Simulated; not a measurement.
**Optical response of GaS**

Aim: the dielectric function of GaS, and the optical constants that follow from it.

Program: an electronic-structure code. Level of theory: DFT, PBE, plane-wave PAW, default files, scalar-relativistic, independent-particle optical response without local fields. Results are calculated unless marked as measured.

### 1. Starting point

Symmetry: R-3m, No. 166, trigonal system. Conventional cell: a = 3.604 Å, b = 3.604 Å, c = 23.968 Å, α = 90.00°, β = 90.00°, γ = 120.00°. Nearest to Ga lie 3 S at 2.34 Å and 1 Ga at 2.44 Å. Nearest to S lie 3 Ga at 2.34 Å. Farther neighbours and most contacts between anions are not listed.

Coordinates:

```cif
data_structure
_symmetry_space_group_name_H-M 'P 1'
_symmetry_Int_Tables_number 1
_cell_length_a 8.2558
_cell_length_b 8.2558
_cell_length_c 8.2558
_cell_angle_alpha 25.213
_cell_angle_beta 25.213
_cell_angle_gamma 25.213
_cell_volume 89.85
loop_
_atom_site_label
_atom_site_type_symbol
_atom_site_fract_x
_atom_site_fract_y
_atom_site_fract_z
_atom_site_occupancy
Ga1 Ga 0.05082 0.05082 0.05082 1
Ga2 Ga 0.94918 0.94918 0.94918 1
S3 S 0.76195 0.76195 0.76195 1
S4 S 0.23805 0.23805 0.23805 1
```

### 2. Ground state and bands

The self-consistent density comes first; it also tells whether there is a gap, which decides the occupations and the need for a Drude term.

This step: DFT, PBE, plane-wave PAW, default files, scalar-relativistic, ground state.

File input.yaml:

```yaml
crystal:
  lattice:
    - [1.8018243468, 1.0402837716, 7.9893054913]
    - [-1.8018243468, 1.0402837716, 7.9893054913]
    - [0.0, -2.0805675433, 7.9893054913]
  atoms:
    - { symbol: Ga, position: [0.05082419, 0.05082419, 0.05082419] }
    - { symbol: Ga, position: [0.94917581, 0.94917581, 0.94917581] }
    - { symbol: S, position: [0.76194813, 0.76194813, 0.76194813] }
    - { symbol: S, position: [0.23805187, 0.23805187, 0.23805187] }
kpoints:
  mp_grid: { grid: [7, 7, 7] }
  band_path:
    path:
      - [[0.0, 0.0, 0.0], [0.5, 0.0, 0.0], [0.5, 0.17796968, -0.17796968]]
      - [[0.82203032, 0.5, 0.17796968], [0.5, 0.5, 0.5], [0.0, 0.0, 0.0], [0.33898484, 0.0, -0.33898484]]
      - [[0.66101516, 0.33898484, 0.0], [0.5, 0.5, 0.0], [0.66101516, 0.66101516, 0.17796968], [0.5, 0.5, 0.5]]
      - [[0.5, 0.0, 0.0], [0.82203032, 0.33898484, 0.33898484]]
    npoints: 7
scf:
  occupations: { method: fermi_dirac, width: 0.05 }
  n_extra_bands: 8
hamiltonian:
  xc: pbe
  pseudopotentials: { kind: paw }
output:
  forces: true
  stress: true
  populations: true
  write_bands: true
  write_density: true
  write_potential: true
  elf: true
  volumetric_format: npy
```

Command:

```
dft run input.yaml --threads 2 --pin off --max-ram 5120MiB --backend cpu --events-out ev --progress --plain --runs-dir out
```

Numbers of over 12 decimals in the logs are rounded to 6 here.

The program printed:

```text
basis.fft_grid_basis auto: the FFT boxes are laid along the combinations [[1, -1, 0], [0, 1, 0], [0, -1, 1]] of the cell's own vectors, 3.604, 8.256 and 3.604 Å long. The dense box has 25×60×25 points. Along the cell's own vectors, as sized, it would have 60×60×60, 5.76 times as many. Of the 12 symmetry operations that the crystal satisfies within crystal.symmetry.tolerance (time reversal apart; of a slab, those that [...]
scf.n_extra_bands = 8 over 19 filled bands (N_el = 38.0): the run solves 27 bands
Engine: dft, aarch64-unknown-linux-gnu
Pseudopotentials: kind: paw
Pseudopotential: Ga, paw, valence charge 13, recommended cutoff 420 eV (normal), Ga.paw
Pseudopotential: S, paw, valence charge 6, recommended cutoff 420 eV (normal), S.paw
Functional definition: PBE
  parameter kappa = 0.804
  parameter beta = 0.066725
  exchange = pbe_x(kappa = kappa, mu = beta*pi^2/3)
  correlation = pbe_c(beta = beta)
Crystal: 4 atoms, lattice volume = 89.851 Å³
Basis set: ecut = 420 eV, 1713 PW (Γ), FFT grids on a1−a2, a2, −a2+a3, exchange–correlation on 50×120×50 points (8 copies of the dense FFT grid, shifted against one another)
Bands: 27, of which v1, the nominal top of the filled ones, is band 19 counted from 1 (18 counted from 0)
Symmetry: 12 space group operations
Space group: R-3m (ITA 166), of the structure as read, at distance tolerance 4.5e-5 Å
k-points: 44 of 343
Non-local potential: Ga, projectors of the file, l = 0: 2, l = 1: 2, l = 2: 3, l = 3: 1
Non-local potential: S, projectors of the file, l = 0: 2, l = 1: 2, l = 2: 2
PAW form: soft (Blöchl's): semilocal exchange-correlation on the pseudo side does not see the compensation charge
PAW one-centre angular grid: Ga, 590 points (default); XC on 64 Gauss nodes
PAW one-centre angular grid: S, 110 points (default); XC on 64 Gauss nodes
Initial density: superposition of atomic densities (neutral atoms: chi_scale 0, normalization atom), corrected by the library's trained network
Initial wavefunctions: pseudopotential atomic-orbital guess
Functional: x = pbe(κ = 0.804, μ = 0.219515), c = pbe(β = 0.066725)
SCF iter   1: F=—  HF=-9372.746046 eV  |F-HF|=—  |Δ(HF+E_count)|=         —  Δρ=1.34e-3  dr2=1.97e-3  ethr=1.77e-3  ⟨swp⟩=5.9  Hψ=5433  notcnv=0  defer=3
preconditioner: auto → Resta (q_TF=auto, 2.364 Å⁻¹)  ε∞=3.3  [insulator: Δε(μ)=1.763 eV  Ē_g=15.800 eV  σ=0.050 eV  W_gap=1.00  n_scr=24 (ndim 8)  ℏωp=24.1 eV  f_vac=0.076  D(μ)=0.00/eV (n_scr^D=0)  ε∞_Penn≈3.3]
SCF iter   2: F=—  HF=-9372.745230 eV  |F-HF|=—  |Δ(HF+E_count)|=   8.16e-4  Δρ=7.02e-4  dr2=3.14e-4  ethr=5.18e-6  ⟨swp⟩=2.0  Hψ=2312  notcnv=0  defer=25
SCF iter   3: F=—  HF=-9372.745368 eV  |F-HF|=—  |Δ(HF+E_count)|=   1.38e-4  Δρ=3.29e-4  dr2=8.18e-5  ethr=8.26e-7  ⟨swp⟩=2.5  Hψ=1899  notcnv=0  defer=25
SCF iter   4: F=—  HF=-9372.745425 eV  |F-HF|=—  |Δ(HF+E_count)|=   5.63e-5  Δρ=1.02e-4  dr2=8.97e-6  ethr=2.15e-7  ⟨swp⟩=2.0  Hψ=1907  notcnv=0  defer=25
SCF iter   5: F=—  HF=-9372.745432 eV  |F-HF|=—  |Δ(HF+E_count)|=   7.49e-6  Δρ=3.45e-5  dr2=1.47e-6  ethr=2.36e-8  ⟨swp⟩=2.0  Hψ=1907  notcnv=0  defer=25
SCF iter   6: F=-9372.745434 eV  HF=-9372.745434 eV  |F-HF|=4.62e-8  |Δ(HF+E_count)|=   1.61e-6  Δρ=6.31e-6  dr2=3.69e-8  ethr=2.63e-10  ⟨swp⟩=11.0  Hψ=8919  notcnv=0
SCF 1 converged in 6 iterations: F = -9372.745434 eV  dr2 = 3.69e-8
  greatest PAW one-centre occupation: 0.995 electrons in one spin orbital (limit 2), on the Ga atom at site 1 (counted from 0), in its partial waves of l = 2
NSCF: frozen V_eff on 67 k-points
SCF converged after 6 iterations
Free energy (F): -9372.745434 eV
Harris-Foulkes:  -9372.745434 eV  (|F-HF|=4.62e-8)
Internal energy: -9372.745434 eV  (E = F + TS)
E sigma→0 (E₀):  -9372.745434 eV
Fermi energy:    6.616082 eV
--- Per-component energies (eV) ---
  E_band       = -175.815665
  E_kinetic    = 444.556413
  E_local      = -5290.709730  (includes V_loc(G=0)·N_el)
  E_nonlocal   = 907.512071
  E_hartree    = 2443.351722
  E_xc         = -331.933142
  E_vxc        = -290.191515  (∫ρ·V_xc dr)
  E_paw        = -5179.113943  (= ΣΔE_a)
  E_vpaw       = -833.684610  (= ΣTr[D̂ρ^β])
  E_aug_tail   = -0.000227  (compensation charges beyond the density's cutoff)
  E_ewald      = -2366.408598
  E_smearing   = -0.000000  (= −TS)
  E_closure    = -0.000000  (closes the sum)
  Σ components = -9372.745434   (vs F -9372.745434, Δ=0.00e0)
--- Forces (eV/Å), atoms counted from 1 ---
  atom   1  Ga     0.00000000     0.00000000    -0.05775030
  atom   2  Ga    -0.00000000    -0.00000000     0.05775030
  atom   3  S     -0.00000000    -0.00000000     0.21274726
  atom   4  S      0.00000000     0.00000000    -0.21274726
  max |Σ_I F_I| component: 5.55e-17 eV/Å
--- Stress (GPa, compression-positive) ---
        2.256356       0.000000       0.000000
        0.000000       2.256356      -0.000000
        0.000000      -0.000000       2.331989
  P = ⅓ Tr σ = 2.2816 GPa (22.816 kbar)
--- Band table (eV; the first three rows and the last of 44) ---
  k-point 0: bands = [... 15 lower, 4.2828, 4.3012, 4.3012, 4.6405, 7.9433, 8.8462, 10.4373, 10.4373, ... 4 higher]
  k-point 1: bands = [... 15 lower, 3.4387, 3.9734, 4.0391, 4.9268, 8.6317, 9.4758, 9.8602, 10.8044, ... 4 higher]
  k-point 2: bands = [... 15 lower, 3.1743, 3.4119, 3.5252, 4.9166, 8.1920, 8.8569, 9.3947, 11.2165, ... 4 higher]
  k-point 43: bands = [... 15 lower, 3.1932, 3.9171, 4.0985, 5.6672, 8.3707, 9.3995, 10.0223, 10.8242, ... 4 higher]
--- Löwdin populations: 4 sites ---
  site symbol       q [e]
     0     Ga     12.8406
     1     Ga     12.8406
     2      S      6.0887
     3      S      6.0887
  spilling = 0.003724 (of n_electrons = 38.000000)
```

Elapsed: 13 s, on 2 threads of Arm Neoverse N1, shared host; peak memory 0.39 GiB.

Reading the cycles: dr2 is the Hartree energy of the density residual (eV), the measure of convergence; HF is the Harris–Foulkes estimate of the energy, which meets the free energy F at convergence.

This step gave:

* free energy: -9372.7454 eV
* Fermi energy: 6.616 eV
* gap by band count: 1.777 eV
* electrons: 38
* symmetry operations: 12
* pressure: 2.282 GPa
* volume: 89.85 Å³
* gap on the path: 1.675 eV
* least direct gap on the path: 1.675 eV

There is a gap, 1.68 eV on the path, so no carriers' term is needed. The cell is left with a pressure of 2.3 GPa and forces up to 0.21 eV/Å, as it stands unrelaxed at this level.

The electronic bands at the labelled points (eV, zero at the Fermi level; v1 is the highest filled band, c1 the lowest empty one):

```tsv
point	v4	v3	v2	v1	c1	c2	c3	c4
Γ	-2.33	-2.31	-2.31	-1.98	1.33	2.23	3.82	3.82
0.43 of the way	-3.43	-2.92	-2.83	-1.63	1.91	2.61	3.14	4.45
L	-3.85	-3.63	-3.49	-2.20	1.09	1.73	2.05	4.61
0.43 of the way	-4.60	-3.96	-3.48	-2.24	1.75	2.02	3.06	3.87
B1	-5.40	-3.36	-3.35	-2.80	1.91	2.26	2.64	5.77
jump to B	-5.40	-3.36	-3.35	-2.80	1.91	2.26	2.64	5.77
0.57 of the way	-4.17	-3.28	-3.20	-1.21	2.46	2.65	3.70	4.05
Z	-2.39	-2.26	-2.26	-0.85	0.83	2.11	3.89	3.89
0.57 of the way	-2.36	-2.28	-2.28	-1.54	1.18	2.18	3.85	3.85
Γ	-2.33	-2.31	-2.31	-1.98	1.33	2.23	3.82	3.82
0.43 of the way	-3.39	-3.37	-3.25	-1.61	2.35	2.48	3.75	4.11
X	-5.41	-3.37	-3.36	-2.77	1.98	2.17	2.66	5.80
jump to Q	-5.41	-3.37	-3.36	-2.77	1.98	2.17	2.66	5.80
0.43 of the way	-4.76	-3.63	-3.46	-2.62	1.61	2.55	2.63	4.01
F	-3.91	-3.71	-3.40	-2.48	1.07	1.67	2.01	4.38
0.43 of the way	-3.91	-3.71	-3.40	-2.47	1.09	1.64	2.03	4.39
P1	-3.92	-3.69	-3.41	-2.44	1.19	1.55	2.08	4.43
0.43 of the way	-4.18	-3.23	-2.99	-1.45	1.66	2.26	3.07	4.50
Z	-2.39	-2.26	-2.26	-0.85	0.83	2.11	3.89	3.89
jump to L	-3.85	-3.63	-3.49	-2.20	1.09	1.73	2.05	4.61
0.43 of the way	-3.85	-3.65	-3.46	-2.27	1.17	1.61	2.08	4.56
P	-3.92	-3.69	-3.41	-2.44	1.19	1.55	2.08	4.43
```

Electrostatic potential energy in the ac plane of the conventional cell at fractional y = 0.000, with atoms of Ga and S within 0.2 Å of it. With pseudopotentials it is smooth inside the atoms' cores, unlike the true potential.

Ten even steps from '0' (-23 eV) to '9' (11 eV), each cell a mean:
```
33468899987543
22257888886422
88888888889888
99999999999999
77899999999987
00048899987200
44678777788754
99999888889999
99998888888999
99988777788999
99999888889999
99999999999999
99999999999999
99998877889999
99988777788999
99999888889999
99998888889999
23478777787643
00158999987300
88999999999998
99999999999999
77888888888877
11247888886321
44578999988654
```

Valence density in the ac plane of the conventional cell at fractional y = 0.000, with atoms of Ga and S within 0.2 Å of it. It is the smooth field of the valence electrons, not physical close to the nuclei.

Values in e/Å³, 24 rows by 14 columns, each cell a mean:
```
 7  4  1  0  0  0  0  0  0  0  0  0  2  5
19  9  2  1  0  0  0  0  0  0  0  1  3 13
 0  0  0  0  0  0  0  0  0  0  0  0  0  0
 0  0  0  0  0  0  0  0  0  0  0  0  0  0
 0  0  0  0  0  0  0  0  0  0  0  0  0  0
 1  1  1  1  0  0  0  0  0  0  0  1  1  1
 1  1  1  0  0  0  0  0  0  0  0  0  1  1
 0  0  0  0  0  0  0  0  0  0  0  0  0  0
 0  0  0  0  0  0  0  0  0  0  0  0  0  0
 0  0  0  0  0  0  0  0  0  0  0  0  0  0
 0  0  0  0  0  0  0  0  0  0  0  0  0  0
 0  0  0  0  0  0  0  0  0  0  0  0  0  0
 0  0  0  0  0  0  0  0  0  0  0  0  0  0
 0  0  0  0  0  0  0  0  0  0  0  0  0  0
 0  0  0  0  0  0  0  0  0  0  0  0  0  0
 0  0  0  0  0  0  0  0  0  0  0  0  0  0
 0  0  0  0  0  0  0  0  0  0  0  0  0  0
 1  1  1  1  0  0  0  0  0  0  0  1  1  1
 1  1  1  1  0  0  0  0  0  0  0  1  1  1
 0  0  0  0  0  0  0  0  0  0  0  0  0  0
 0  0  0  0  0  0  0  0  0  0  0  0  0  0
 0  0  0  0  0  0  0  0  0  0  0  0  0  0
23 11  2  1  0  0  0  0  0  0  0  1  4 16
 3  2  1  0  0  0  0  0  0  0  0  0  1  2
```

### 3. Spectrum

The spectrum is a sum over vertical transitions between filled and empty bands at the fixed density, so many empty bands are needed.

This step: DFT, PBE, plane-wave PAW, default files, scalar-relativistic, independent-particle optical response without local fields.

input.yaml, the sections that differ from step 2:

```yaml
kpoints:
  mp_grid: { grid: [7, 7, 7] }
scf:
  occupations: { method: fixed }
output:
  optics:
    e_range: [0, 30]
    de: 0.05
    sigma: 0.2
    nscf_kmesh: { grid: [10, 10, 10] }
    bands: auto
# crystal, hamiltonian: as in step 2
```

The program printed:

```text
[...]
Crystal: 4 atoms, lattice volume = 89.851 Å³
Basis set: ecut = 420 eV, 1713 PW (Γ), FFT grids on a1−a3, a2−a3, a3
Bands: 23, of which v1, the nominal top of the filled ones, is band 19 counted from 1 (18 counted from 0)
Symmetry: 12 space group operations
[...]
k-points: 44 of 343
[...]
SCF iter   1: F=—  HF=-9372.745929 eV  |F-HF|=—  |Δ(HF+E_count)|=         —  Δρ=1.36e-3  dr2=2.03e-3  ethr=1.77e-3  ⟨swp⟩=5.0  Hψ=3951  notcnv=0  defer=88
[...]
SCF iter  10: F=-9372.745456 eV  HF=-9372.745456 eV  |F-HF|=1.82e-12  |Δ(HF+E_count)|=  2.00e-11  Δρ=2.02e-8  dr2=4.55e-13  ethr=1.00e-12  ⟨swp⟩=3.7  Hψ=2926  notcnv=0
SCF 1 converged in 10 iterations: F = -9372.745456 eV  dr2 = 4.55e-13
[...]
NSCF: frozen V_eff on 116 k-points
[...]
output.optics: what the bands over the 90 summed would add to eps1, eps2 and the energy-loss function is held between a lower and an upper bound (5 Lanczos steps). eps1, eps2 and their loss function (loss_summed_bands) are given on every row as the summed bands alone make them. Along an axis, on a row where the two bounds hold the loss function to about 1 % of the greater of itself and 0.5 % of |1/eps|, its cell (loss_completed) is given, with the completed eps1 and eps2 that it is formed of (a cell that is left empty reads nan in the table and null in the record). The two bounds hold it so along every axis on all 601 rows up to 30.000 eV. [rest of the remark cut]
SCF converged after 10 iterations
Free energy (F): -9372.745456 eV
[...]
Internal energy: -9372.745456 eV  (E = F + TS)
E sigma→0 (E₀):  -9372.745456 eV
Fermi energy:    5.704418 eV
[...]
--- Band table (eV; the first three rows and the last of 44) ---
  k-point 0: bands = [... 15 lower, 4.2829, 4.3013, 4.3013, 4.6405, 7.9433, 8.8463, 10.4374, 10.4374]
  k-point 1: bands = [... 15 lower, 3.4387, 3.9735, 4.0392, 4.9268, 8.6318, 9.4759, 9.8602, 10.8044]
  k-point 2: bands = [... 15 lower, 3.1743, 3.4119, 3.5253, 4.9166, 8.1920, 8.8569, 9.3947, 11.2165]
  k-point 43: bands = [... 15 lower, 3.1933, 3.9172, 4.0986, 5.6671, 8.3707, 9.3995, 10.0223, 10.8242]
```

The job ended after 24 min (2 threads; peak memory 2 GiB; 23 min of CPU time).

This step gave:

```
electronic dielectric constant ε∞, mean over x, y and z (by symmetry where fewer were run)                                                          : 7.065
absorption onset, first axis (α over 10⁴ cm⁻¹, or the direct gap if that lies higher)                                                               : 2.759 eV
main peak of Im epsilon, first axis                                                                                                                 : 5.067 eV
centre of weight of the strongest loss peak in the window                                                                                           : 16.86 eV
photocurrent from vertical transitions in a film 500 nm thick on a perfect mirror (two passes), AM1.5G, no front reflection, all carriers collected : 4.871 mA/cm²
least direct gap on the mesh                                                                                                                        : 1.675 eV
bands summed                                                                                                                                        : 90
spectra valid up to                                                                                                                                 : 42.48 eV
program's estimate of the k-sum error in Im epsilon                                                                                                 : 0.06 %
electrons in the f-sum                                                                                                                              : 20.72
```

The Im ε has structure finer than the step of the table below, so its rows give means over 1 eV, whole bins alone (the curve runs from 0 to 30 eV). Peaks (eV: height): E ∥ x or y 5.0: 16.9; E ∥ z 4.0: 12.0, 5.2: 10.4, 7.3: 10.6.

Table of Im ε by photon energy; means over each step:

```tsv
photon energy (eV)	E ∥ x or y	E ∥ z
1	0	0.00286
2	0.0126	0.722
3	1.21	3.38
4	4.78	8.63
5	15.7	7.96
6	14.8	5.71
7	6.14	8.00
8	3.65	6.17
9	2.73	2.26
10	2.48	2.67
11	1.58	1.81
12	0.955	1.66
13	0.643	1.38
14	0.420	0.810
15	0.426	0.522
16	0.356	0.454
17	0.300	0.409
18	0.303	0.382
19	0.229	0.345
20	0.223	0.252
21	0.231	0.194
22	0.200	0.161
23	0.109	0.122
24	0.105	0.124
25	0.0950	0.125
26	0.0861	0.0992
27	0.0955	0.0941
28	0.0900	0.0906
29	0.0863	0.0968
```

Table of Re ε by photon energy:

```tsv
photon energy (eV)	E ∥ x or y	E ∥ z
0	7.13	6.94
1	7.36	7.27
2	8.23	8.57
3	11.1	10.9
4	12.2	6.52
5	8.68	6.41
6	-1.38	1.67
7	-3.92	4.75
8	-3.02	-5.60
9	-1.72	-1.10
10	-1.69	-0.718
11	-1.83	-1.04
12	-1.28	-0.743
13	-0.881	-0.848
14	-0.428	-0.647
15	-0.194	-0.363
16	-0.0452	-0.0927
17	0.118	0.0782
18	0.187	0.123
19	0.260	0.244
20	0.345	0.207
21	0.460	0.368
22	0.407	0.404
23	0.473	0.493
24	0.559	0.554
25	0.599	0.574
26	0.655	0.637
27	0.672	0.658
28	0.706	0.705
29	0.727	0.726
30	0.741	0.736
```

The reflectivity at normal incidence has structure finer than the step of the table below, so its rows give means over 1 eV, whole bins alone (the curve runs from 0 to 30 eV). Peaks (eV: height): E ∥ x or y 6.6: 61.4, 12.0: 54.6; E ∥ z 4.0: 39.6, 5.2: 38.4, 8.2: 63.0, 10.8: 41.7, 13.7: 42.4.

Reflectivity at normal incidence against photon energy; means over each step:

```tsv
photon energy (eV)	E ∥ x or y (%)	E ∥ z (%)
1	21.3	21.2
2	23.5	24.3
3	28.7	29.5
4	34.2	34.6
5	45.3	32.8
6	52.9	28.3
7	55.6	32.9
8	51.0	57.1
9	43.3	39.6
10	42.9	31.6
11	50.7	35.3
12	52.6	31.5
13	52.0	35.5
14	46.7	40.8
15	32.6	37.5
16	26.8	26.0
17	18.0	18.1
18	13.1	15.2
19	9.55	10.9
20	6.62	11.7
21	4.59	6.52
22	5.23	5.04
23	3.61	3.23
24	2.24	2.24
25	1.73	1.93
26	1.21	1.39
27	1.03	1.12
28	0.819	0.822
29	0.682	0.692
```

The loss function −Im 1/ε at q → 0 by energy loss; read off at these points:

```tsv
energy loss (eV)	E ∥ x or y	E ∥ z
1.0	0	0
2.0	1.2e-4	0.0111
3.0	0.00836	0.0260
4.0	0.0260	0.0643
5.0	0.0469	0.0736
6.0	0.0604	0.167
7.0	0.121	0.0908
8.0	0.164	0.0893
9.0	0.269	0.360
10.0	0.274	0.342
11.0	0.267	0.451
12.0	0.368	0.525
13.0	0.542	0.517
14.0	1.17	0.753
15.0	1.91	1.30
16.0	2.80	2.09
16.7	3.29	2.47
17.0	2.97	2.40
18.0	2.36	2.34
18.3	2.45	2.52
19.0	1.90	1.99
19.8	1.39	2.57
20.0	1.32	2.41
21.0	0.870	1.13
21.6	1.13	1.01
22.0	0.957	0.845
23.0	0.429	0.469
24.0	0.339	0.384
25.0	0.270	0.383
26.0	0.185	0.235
27.0	0.209	0.211
28.0	0.181	0.176
29.0	0.158	0.180
30.0	0.161	0.191
```

Refractive index n and extinction k against photon energy:

```tsv
photon energy (eV)	n, E ∥ x or y	k, E ∥ x or y	n, E ∥ z	k, E ∥ z
0	2.67	0	2.63	0
2	2.87	0.00141	2.93	0.140
4	3.55	0.620	3.18	1.89
6	2.75	2.99	1.92	1.42
8	0.890	1.95	1.09	2.61
10	0.812	1.53	1.03	1.33
12	0.376	1.19	0.698	1.11
14	0.285	0.714	0.442	0.918
16	0.393	0.447	0.434	0.531
18	0.524	0.297	0.515	0.377
20	0.615	0.183	0.505	0.220
22	0.655	0.149	0.647	0.123
24	0.751	0.0733	0.749	0.0825
26	0.811	0.0497	0.800	0.0611
28	0.842	0.0543	0.841	0.0529
30	0.863	0.0521	0.860	0.0615
```

Optical constants at common wavelengths, from n + ik = √ε:

```tsv
wavelength (nm)	n xy	k xy	R (%) xy	1/α xy	n z	k z	R (%) z	1/α z
1550	2.70	0.000	21.1	over 1 mm	2.67	0.000	20.7	over 1 mm
633	2.86	0.001	23.2	44 µm	2.93	0.132	24.2	383 nm
450	3.18	0.034	27.2	1.0 µm	3.22	0.283	28.1	127 nm
365	3.43	0.389	30.7	75 nm	3.35	0.836	31.7	35 nm
308	3.57	0.612	32.8	40 nm	3.09	1.928	39.6	13 nm
248	3.72	2.264	45.7	8.7 nm	2.96	1.530	34.3	13 nm
193	1.73	3.158	60.3	4.9 nm	1.99	1.255	24.3	12 nm
```

Rows near the edge hang on the gap, which this functional as a rule makes too small, and phonon-assisted absorption is left out.

Through 1 µm of it, D65 light comes out yellow (x = 0.376, y = 0.421; 37 % transmitted). A larger true gap would move the edge to shorter wavelengths and change the colour.

The f-sum over the summed bands holds 20.7 of the cell's 38 electrons outside the frozen cores, 24 of which lie in bands more than 12 eV below the Fermi level, whose transitions come at higher energies. Up to 30 eV the strength has a mean oscillator energy of 6.6 eV, well above the main peak, so higher transitions carry much of it.

[end of part 1 of 2]

[Logs are printed without paths, hosts, clocks, repeated set-up lines and the standing remarks that a program may print on its own settings, such as how far it seeks lower states.]

[Hosts, paths, dates, database ids (printed as entryN), source tags and the programs' standing remarks are cut or masked in the printed files.]
